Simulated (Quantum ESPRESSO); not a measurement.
# TiO2 (Anatase): band edges, effective masses and transport

How do electrons and holes move in TiO2 (Anatase)? Find the band edges, their curvature and the transport coefficients against doping.

Calculated with Quantum ESPRESSO 7.5; DFT PBEsol, scalar-relativistic, plane waves, GBRV ultrasoft pseudopotentials.

Experimental background.

“Olive Leaves as Biotemplates for Enhanced Solar-Light Harvesting by a Titania-Based Solid” (2020, pmc:7353264) reports for TiO2, anatase, by diffuse reflectance UV-Vis (commercial anatase powder, 20 nm crystallites): band gap (optical gap from modified Kubelka-Munk plot, exponent 1/2 (indirect)) 3.22 eV [commercial anatase powder, 20 nm crystallites; Tauc-type extrapolated optical gap …].

Most raw output is cut from this account.

## Step 1: Set-up

It takes space group I4_1/amd (No. 141, tetragonal). Conventional cell: a = 3.784 Å, b = 3.784 Å, c = 9.515 Å, α = 90.00°, β = 90.00°, γ = 90.00°. Nearest to Ti lie 6 O at 1.93 to 1.98 Å. O has 3 Ti at 1.93 to 1.98 Å nearest. Farther neighbours and most contacts between anions are not listed.

Coordinates:

```cif
data_structure
_symmetry_space_group_name_H-M 'I4_1/amd:1'
_symmetry_Int_Tables_number 141
_cell_length_a 3.7842
_cell_length_b 3.7842
_cell_length_c 9.5146
_cell_angle_alpha 90.000
_cell_angle_beta 90.000
_cell_angle_gamma 90.000
_cell_volume 136.25
loop_
_atom_site_label
_atom_site_type_symbol
_atom_site_symmetry_multiplicity
_atom_site_Wyckoff_symbol
_atom_site_fract_x
_atom_site_fract_y
_atom_site_fract_z
_atom_site_occupancy
Ti1 Ti 4 a 0.00000 0.00000 0.00000 1
O1 O 8 e 0.00000 0.00000 0.20810 1
```

## Step 2: A first look on a coarse mesh

A coarse mesh with broad smearing shows cheaply whether there is a gap and how far the cell is from rest. The later settings follow from it.

Contents of probe.in:

```
&CONTROL
  calculation = 'scf'
  prefix      = 'x'
  outdir      = './tmp'
  pseudo_dir  = './pseudo'
  tprnfor     = .true.
  tstress     = .true.
  verbosity   = 'high'
/
&SYSTEM
  ibrav       = 0
  nat         = 6
  ntyp        = 2
  ecutwfc     = 45.0
  ecutrho     = 270.0
  occupations = 'smearing'
  smearing    = 'gaussian'
  degauss     = 0.01
/
&ELECTRONS
  conv_thr         = 1.0d-07
  mixing_beta      = 0.7
  electron_maxstep = 100
/
ATOMIC_SPECIES
 Ti     47.8670  Ti.upf
 O      15.9990  O.upf
CELL_PARAMETERS angstrom
    -1.892100000    1.892100000    4.757300000
     1.892100000   -1.892100000    4.757300000
     1.892100000    1.892100000   -4.757300000
ATOMIC_POSITIONS crystal
 Ti     0.000000000   0.000000000   0.000000000
 Ti     0.750000000   0.250000000   0.500000000
 O      0.208100000   0.208100000   0.000000000
 O      0.958100000   0.458100000   0.500000000
 O      0.541900000   0.041900000   0.500000000
 O      0.791900000   0.791900000   0.000000000
K_POINTS automatic
 6 6 6 0 0 0
```

Command:

```sh
$ OMP_NUM_THREADS=1 mpirun -n 4 pw.x -nk 4 -in probe.in > probe.out
```

Elapsed: 27 s, on 4 MPI ranks of Arm Neoverse V1, shared host; peak memory 0.1 GiB; 1.8 min of CPU time.

Numbers from this step:

```
free energy                  : -5006.8473 eV
energy per atom              : -834.4746 eV
volume per atom              : 11.35 Å³
pressure                     : -0.7387 GPa
gap on the ground-state mesh : 2.122 eV
```

The cell starts near rest (-0.7 GPa), and the mesh shows a gap of 2.12 eV.

## Step 3: Relaxation

Band edges move by tens of meV for each per cent of volume, so cell and ions are relaxed before anything is read from the bands.

Contents of relax.in:

```
&CONTROL
  calculation   = 'vc-relax'
  prefix        = 'x'
  outdir        = './tmp'
  pseudo_dir    = './pseudo'
  tprnfor       = .true.
  tstress       = .true.
  forc_conv_thr = 2.0d-05
  etot_conv_thr = 1.0d-07
  nstep         = 40
/
&SYSTEM
  ibrav       = 0
  nat         = 6
  ntyp        = 2
  ecutwfc     = 45.0
  ecutrho     = 270.0
  occupations = 'fixed'
  nbnd        = 26
/
&ELECTRONS
  conv_thr         = 1.0d-11
  mixing_beta      = 0.7
  electron_maxstep = 100
/
&IONS
/
&CELL
  press_conv_thr = 0.1
/
ATOMIC_SPECIES
 Ti     47.8670  Ti.upf
 O      15.9990  O.upf
CELL_PARAMETERS angstrom
    -1.892100000    1.892100000    4.757300000
     1.892100000   -1.892100000    4.757300000
     1.892100000    1.892100000   -4.757300000
ATOMIC_POSITIONS crystal
 Ti     0.000000000   0.000000000   0.000000000
 Ti     0.750000000   0.250000000   0.500000000
 O      0.208100000   0.208100000   0.000000000
 O      0.958100000   0.458100000   0.500000000
 O      0.541900000   0.041900000   0.500000000
 O      0.791900000   0.791900000   0.000000000
K_POINTS automatic
 8 8 8 0 0 0
```

Command:

```sh
$ OMP_NUM_THREADS=1 mpirun -n 4 pw.x -nk 4 -in relax.in > relax.out
```

Wall time 7.2 min (4 MPI ranks); peak memory 0.12 GiB.

The steps of the relaxation:

```
step  energy less that of the first step (eV)  largest force (eV/Å)  volume (Å³)
   1                                   0.0000                0.0021        68.13
   2                                  -0.0008                0.0056        67.86
   3                                  -0.0010                0.0108        67.86
   4                                  -0.0010                0.0201        67.88
   5                                  -0.0011                0.0230        67.90
   6                                  -0.0012                0.0172        67.94
   7                                  -0.0012                0.0065        67.96
   8                                  -0.0012                0.0008        67.96
   9                                  -0.0012                0.0000        67.95
  10                                  -0.0011                0.0001        67.95
```

```
conventional cell, symmetrised  before  after  change
                         a (Å)   3.784  3.772  -0.3 %
                         b (Å)   3.784  3.772  -0.3 %
                         c (Å)   9.515  9.551  +0.4 %
              volume (Å³/atom)   11.35  11.33  -0.3 %
```

The relaxed structure:

```cif
data_structure
_symmetry_space_group_name_H-M 'P 1'
_symmetry_Int_Tables_number 1
_cell_length_a 5.4698
_cell_length_b 5.4698
_cell_length_c 5.4698
_cell_angle_alpha 139.657
_cell_angle_beta 139.657
_cell_angle_gamma 58.374
_cell_volume 67.95
loop_
_atom_site_label
_atom_site_type_symbol
_atom_site_fract_x
_atom_site_fract_y
_atom_site_fract_z
_atom_site_occupancy
Ti1 Ti 0.00000 0.00000 0.00000 1
Ti2 Ti 0.75000 0.25000 0.50000 1
O3 O 0.20762 0.20762 0.00000 1
O4 O 0.95762 0.45762 0.50000 1
O5 O 0.54238 0.04238 0.50000 1
O6 O 0.79238 0.79238 0.00000 1
```

Numbers from this step:

* free energy: -5006.8483 eV
* energy per atom: -834.4747 eV
* volume per atom: 11.33 Å³
* pressure: 0.002667 GPa
* gap on the ground-state mesh: 2.144 eV

The cell shrank by 0.3 % in volume.

## Step 4: Ground state

The self-consistent density of the unstrained cell, on which its band runs build.

Contents of scf.in:

```
&CONTROL
  calculation = 'scf'
  prefix      = 'x'
  outdir      = './tmp'
  pseudo_dir  = './pseudo'
  tprnfor     = .true.
  tstress     = .true.
/
&SYSTEM
  ibrav       = 0
  nat         = 6
  ntyp        = 2
  ecutwfc     = 45.0
  ecutrho     = 270.0
  occupations = 'fixed'
  nbnd        = 26
/
&ELECTRONS
  conv_thr         = 1.0d-12
  mixing_beta      = 0.7
  electron_maxstep = 100
/
ATOMIC_SPECIES
 Ti     47.8670  Ti.upf
 O      15.9990  O.upf
CELL_PARAMETERS angstrom
    -1.886149862    1.886149862    4.775344986
     1.886149862   -1.886149862    4.775344986
     1.886149862    1.886149862   -4.775344986
ATOMIC_POSITIONS crystal
 Ti     0.000000000   0.000000000   0.000000000
 Ti     0.750000000   0.250000000   0.500000000
 O      0.207620695   0.207620695   0.000000000
 O      0.957620695   0.457620695   0.500000000
 O      0.542379305   0.042379305   0.500000000
 O      0.792379305   0.792379305   0.000000000
K_POINTS automatic
 8 8 8 0 0 0
```

Command:

```sh
$ OMP_NUM_THREADS=1 mpirun -n 4 pw.x -nk 4 -in scf.in > scf.out
```

Wall time 70 s (4 MPI ranks); peak memory 0.11 GiB.

At this level the gap is 2.14 eV on the k-mesh of the self-consistent run, which can miss the band edges.

## Step 5: Bands over the whole zone

Transport needs the bands over the whole zone. They are solved at fixed density on 12×12×12 points, with empty bands.

nscf.in, as its differences from scf.in of step 4:

```diff
@@ -1,3 +1,4 @@
 &CONTROL
-  calculation = 'scf'
+  verbosity = 'high'
+  calculation = 'nscf'
   prefix      = 'x'
@@ -5,6 +6,5 @@
   pseudo_dir  = './pseudo'
-  tprnfor     = .true.
-  tstress     = .true.
 /
 &SYSTEM
+  nbnd = 36
   ibrav       = 0
@@ -15,5 +15,6 @@
   occupations = 'fixed'
-  nbnd        = 26
 /
 &ELECTRONS
+  diago_full_acc = .true.
+  diago_thr_init = 1.0d-9
   conv_thr         = 1.0d-12
@@ -37,2 +38,2 @@
 K_POINTS automatic
- 8 8 8 0 0 0
+ 12 12 12 0 0 0
```

Command:

```sh
$ OMP_NUM_THREADS=1 mpirun -n 4 pw.x -nk 4 -in nscf.in > nscf.out
```

The job ended after 54 s (4 MPI ranks; peak memory 0.08 GiB; 3.6 min of CPU time).

Numbers from this step:

* gap on the band mesh: 2.106 eV

## Step 6: Bands along a path

Eigenvalues along a path through the zone show the dispersion between the points of the mesh.

A path through the symmetry points, for the eye.

bands.in, as its differences from nscf.in of step 5:

```diff
@@ -2,3 +2,3 @@
   verbosity = 'high'
-  calculation = 'nscf'
+  calculation = 'bands'
   prefix      = 'x'
@@ -37,3 +37,12 @@
  O      0.792379305   0.792379305   0.000000000
-K_POINTS automatic
- 12 12 12 0 0 0
+K_POINTS crystal
+ 76
+   0.000000000  0.000000000  0.000000000 1
+   0.000000000  0.000000000  0.062500000 1
+   0.000000000  0.000000000  0.125000000 1
+   0.000000000  0.000000000  0.187500000 1
+   0.000000000  0.000000000  0.250000000 1
+   0.000000000  0.000000000  0.312500000 1
+   0.000000000  0.000000000  0.375000000 1
+   0.000000000  0.000000000  0.437500000 1
+      [... 68 more points cut here ...]
```

Command:

```sh
$ OMP_NUM_THREADS=1 mpirun -n 4 pw.x -nk 4 -in bands.in > bands.out
```

The job ended after 26 s (4 MPI ranks; peak memory 0.08 GiB; 1.7 min of CPU time).

Electronic bands along the path, in eV, zero at the Fermi or highest occupied level of the dense run; v1 is the highest filled band, c1 the lowest empty one:

```
     point     v4     v3     v2     v1    c1    c2    c3    c4
         Γ  -0.78  -0.78  -0.47  -0.47  2.11  2.86  4.05  4.05
   halfway  -1.82  -0.99  -0.60  -0.24  2.98  3.15  3.54  3.76
         X  -2.10  -2.10  -0.05  -0.05  3.35  3.35  3.85  3.85
   halfway  -1.83  -1.83  -0.14  -0.14  3.43  3.43  3.78  3.78
         P  -1.62  -1.62  -0.25  -0.25  3.60  3.60  3.62  3.62
   halfway  -1.92  -0.97  -0.60  -0.35  3.17  3.29  3.70  3.73
         N  -1.99  -0.97  -0.84  -0.65  3.26  3.59  3.59  3.69
   halfway  -1.37  -0.81  -0.79  -0.51  2.98  3.26  3.36  3.63
         Γ  -0.78  -0.78  -0.47  -0.47  2.11  2.86  4.05  4.05
   halfway  -1.08  -1.08  -0.23  -0.23  2.21  2.74  3.87  3.87
         M  -1.27  -1.27  -0.11  -0.11  2.47  2.47  3.81  3.81
   halfway  -1.33  -0.71  -0.61  -0.55  2.74  3.23  3.45  3.55
         S  -1.21  -0.95  -0.92  -0.81  3.24  3.51  3.60  3.64
jump to S0  -1.21  -0.95  -0.92  -0.81  3.24  3.51  3.60  3.64
   halfway  -1.51  -0.94  -0.83  -0.56  3.13  3.35  3.36  3.65
         Γ  -0.78  -0.78  -0.47  -0.47  2.11  2.86  4.05  4.05
 jump to X  -2.10  -2.10  -0.05  -0.05  3.35  3.35  3.85  3.85
   halfway  -2.05  -2.05  -0.06  -0.06  3.34  3.34  3.83  3.83
         R  -1.93  -1.93  -0.09  -0.09  3.32  3.32  3.79  3.79
 jump to G  -1.93  -1.93  -0.09  -0.09  3.32  3.32  3.79  3.79
   halfway  -1.09  -1.09  -0.53  -0.53  3.07  3.07  3.56  3.56
         M  -1.27  -1.27  -0.11  -0.11  2.47  2.47  3.81  3.81
```

On this path the gap is indirect, 2.10 eV, with the valence top between Γ and X and the conduction bottom at Γ. The least direct gap is 2.44 eV.

## Step 7: Search between mesh points

An extremum need not lie on a mesh point. Small steps around each candidate give slope and curvature, and a Newton step moves towards the true extremum.

Edit bands.in of step 6 so:

```diff
@@ -38,11 +38,21 @@
 K_POINTS crystal
- 76
-   0.000000000  0.000000000  0.000000000 1
-   0.000000000  0.000000000  0.062500000 1
-   0.000000000  0.000000000  0.125000000 1
-   0.000000000  0.000000000  0.187500000 1
-   0.000000000  0.000000000  0.250000000 1
-   0.000000000  0.000000000  0.312500000 1
-   0.000000000  0.000000000  0.375000000 1
-   0.000000000  0.000000000  0.437500000 1
-      [... 68 more points cut here ...]
+ 19
+   0.000000000  0.000000000  0.416666667 1
+  -0.022399530  0.022399530  0.439066197 1
+   0.022399530 -0.022399530  0.439066197 1
+   0.056711021  0.056711021  0.359955645 1
+   0.000000000  0.000000000  0.448344386 1
+  -0.031677720  0.031677720  0.416666667 1
+   0.024261888  0.055939608  0.392404779 1
+  -0.055939608 -0.024261888  0.472606274 1
+   0.055939608  0.024261888  0.392404779 1
+  -0.024261888 -0.055939608  0.472606274 1
+   0.022399530 -0.022399530  0.394267136 1
+  -0.022399530  0.022399530  0.394267136 1
+  -0.056711021 -0.056711021  0.473377688 1
+   0.000000000  0.000000000  0.384988947 1
+   0.031677720 -0.031677720  0.416666667 1
+  -0.024261888 -0.055939608  0.440928555 1
+   0.055939608  0.024261888  0.360727059 1
+  -0.055939608 -0.024261888  0.440928555 1
+   0.024261888  0.055939608  0.360727059 1
```

Run time: 7.7 s. Hardware: 4 MPI ranks; peak memory 0.08 GiB; 30 s of CPU time.

## Step 8: Search between mesh points

Contents of bands.in:

```
&CONTROL
  verbosity = 'high'
  calculation = 'bands'
  prefix      = 'x'
  outdir      = './tmp'
  pseudo_dir  = './pseudo'
/
&SYSTEM
  nbnd = 36
  ibrav       = 0
  nat         = 6
  ntyp        = 2
  ecutwfc     = 45.0
  ecutrho     = 270.0
  occupations = 'fixed'
/
&ELECTRONS
  diago_full_acc = .true.
  diago_thr_init = 1.0d-9
  conv_thr         = 1.0d-12
  mixing_beta      = 0.7
  electron_maxstep = 100
/
ATOMIC_SPECIES
 Ti     47.8670  Ti.upf
 O      15.9990  O.upf
CELL_PARAMETERS angstrom
    -1.886149862    1.886149862    4.775344986
     1.886149862   -1.886149862    4.775344986
     1.886149862    1.886149862   -4.775344986
ATOMIC_POSITIONS crystal
 Ti     0.000000000   0.000000000   0.000000000
 Ti     0.750000000   0.250000000   0.500000000
 O      0.207620695   0.207620695   0.000000000
 O      0.957620695   0.457620695   0.500000000
 O      0.542379305   0.042379305   0.500000000
 O      0.792379305   0.792379305   0.000000000
K_POINTS crystal
 19
   0.000000000  0.000000000  0.437122944 1
  -0.007466510  0.007466510  0.444589454 1
   0.007466510 -0.007466510  0.444589454 1
   0.018903674  0.018903674  0.418219270 1
   0.000000000  0.000000000  0.447682184 1
  -0.010559240  0.010559240  0.437122944 1
   0.008087296  0.018646536  0.429035648 1
  -0.018646536 -0.008087296  0.455769480 1
   0.018646536  0.008087296  0.429035648 1
  -0.008087296 -0.018646536  0.455769480 1
   0.007466510 -0.007466510  0.429656434 1
  -0.007466510  0.007466510  0.429656434 1
  -0.018903674 -0.018903674  0.456026618 1
   0.000000000  0.000000000  0.426563704 1
   0.010559240 -0.010559240  0.437122944 1
  -0.008087296 -0.018646536  0.445210240 1
   0.018646536  0.008087296  0.418476408 1
  -0.018646536 -0.008087296  0.445210240 1
   0.008087296  0.018646536  0.418476408 1
```

Run time: 7.8 s. Hardware: 4 MPI ranks; peak memory 0.08 GiB; 31 s of CPU time.

## Step 9: Curvature at the band edges

Central differences along 13 directions give the curvature at each extremum. Two step lengths are used, which the caption names.

Contents of bands.in:

```
&CONTROL
  verbosity = 'high'
  calculation = 'bands'
  prefix      = 'x'
  outdir      = './tmp'
  pseudo_dir  = './pseudo'
/
&SYSTEM
  nbnd = 36
  ibrav       = 0
  nat         = 6
  ntyp        = 2
  ecutwfc     = 45.0
  ecutrho     = 270.0
  occupations = 'fixed'
/
&ELECTRONS
  diago_full_acc = .true.
  diago_thr_init = 1.0d-9
  conv_thr         = 1.0d-12
  mixing_beta      = 0.7
  electron_maxstep = 100
/
ATOMIC_SPECIES
 Ti     47.8670  Ti.upf
 O      15.9990  O.upf
CELL_PARAMETERS angstrom
    -1.886149862    1.886149862    4.775344986
     1.886149862   -1.886149862    4.775344986
     1.886149862    1.886149862   -4.775344986
ATOMIC_POSITIONS crystal
 Ti     0.000000000   0.000000000   0.000000000
 Ti     0.750000000   0.250000000   0.500000000
 O      0.207620695   0.207620695   0.000000000
 O      0.957620695   0.457620695   0.500000000
 O      0.542379305   0.042379305   0.500000000
 O      0.792379305   0.792379305   0.000000000
K_POINTS crystal
 159
   0.000000000  0.000000000  0.000000000 1
  -0.002401521  0.002401521  0.002401521 1
   0.002401521 -0.002401521  0.002401521 1
   0.006080158  0.006080158 -0.006080158 1
   0.000000000  0.000000000  0.003396263 1
  -0.003396263  0.003396263  0.000000000 1
   0.002601190  0.005997453 -0.002601190 1
  -0.005997453 -0.002601190  0.005997453 1
      [... 151 more points cut here ...]
```

It took 57 s on 4 MPI ranks; peak memory 0.08 GiB.

This step gave:

```yaml
gap: 2.101 eV
least_direct_gap_at_the_extrema: 2.580 eV
```

Principal masses from central differences at 0.008 and 0.03 1/Å; none where several bands meet, where no mass tensor could be fitted or where the gap at the point is too small for a parabola; 0.04 and 0.08 1/Å away from Γ, extrapolated to zero step, since the plane-wave count jumps with k. Band extrema:

```
      band     point   k1   k2      k3  valleys in the zone  degeneracy  E - E_VBM (eV)  direct gap there (eV)  m1 (m_e)  m2 (m_e)  m3 (m_e)  DOS mass of one valley (m_e)  conductivity mass (m_e)  non-parabolicity (1/eV)
conduction         Γ    0    0       0                    1           1           2.101                   2.58     0.394     0.394      3.86                         0.843                    0.563                        -
   valence  Γ-X 0.87    0    0  0.4362                    4           1               0                  3.233     0.899      1.71      2.24                          1.51                      1.4                        -
   valence         M  0.5  0.5    -0.5                    1           2         -0.1185                  2.581         -         -         -                             -                        -                        -
```

Cartesian directions of the cell. Directional masses, by row:

```
      band     point  branch from the edge  offset from the edge (eV)  m along 100 (m_e)  m along 010 (m_e)  m along 001 (m_e)  m along 110 (m_e)  m along 101 (m_e)  m along 011 (m_e)  m along 111 (m_e)
conduction         Γ                     1                          0              0.395              0.395               3.86              0.393              0.715              0.715              0.563
   valence  Γ-X 0.87                     1                          0               1.94               1.94              0.899               1.71               1.23               1.23               1.31
   valence         M                     1                          0               0.64               0.64               3.46              0.602               1.08               1.08              0.845
   valence         M                     2                          0              0.568              0.568               3.46              0.602              0.976              0.976              0.816
```

The band alignment (eV, zero at the valence-band maximum):

```
                  energy (eV)
    conduction Γ         2.10
valence Γ-X 0.87         0.00
       valence M        -0.12
       valence M        -0.12
```

The refined gap is 2.101 eV, 43 meV under the value on the ground-state mesh, which misses an extremum.

(Continued in part 2 of 2.)

[Launcher and loader lines and one remark on files are left out of these logs.]

[Logs are printed without paths, hosts, clocks, repeated set-up lines and the standing remarks that a program may print on its own settings, such as how far it seeks lower states.]

[Hosts, paths, dates, database ids (printed as entryN), source tags and the programs' standing remarks are cut or masked in the printed files.]
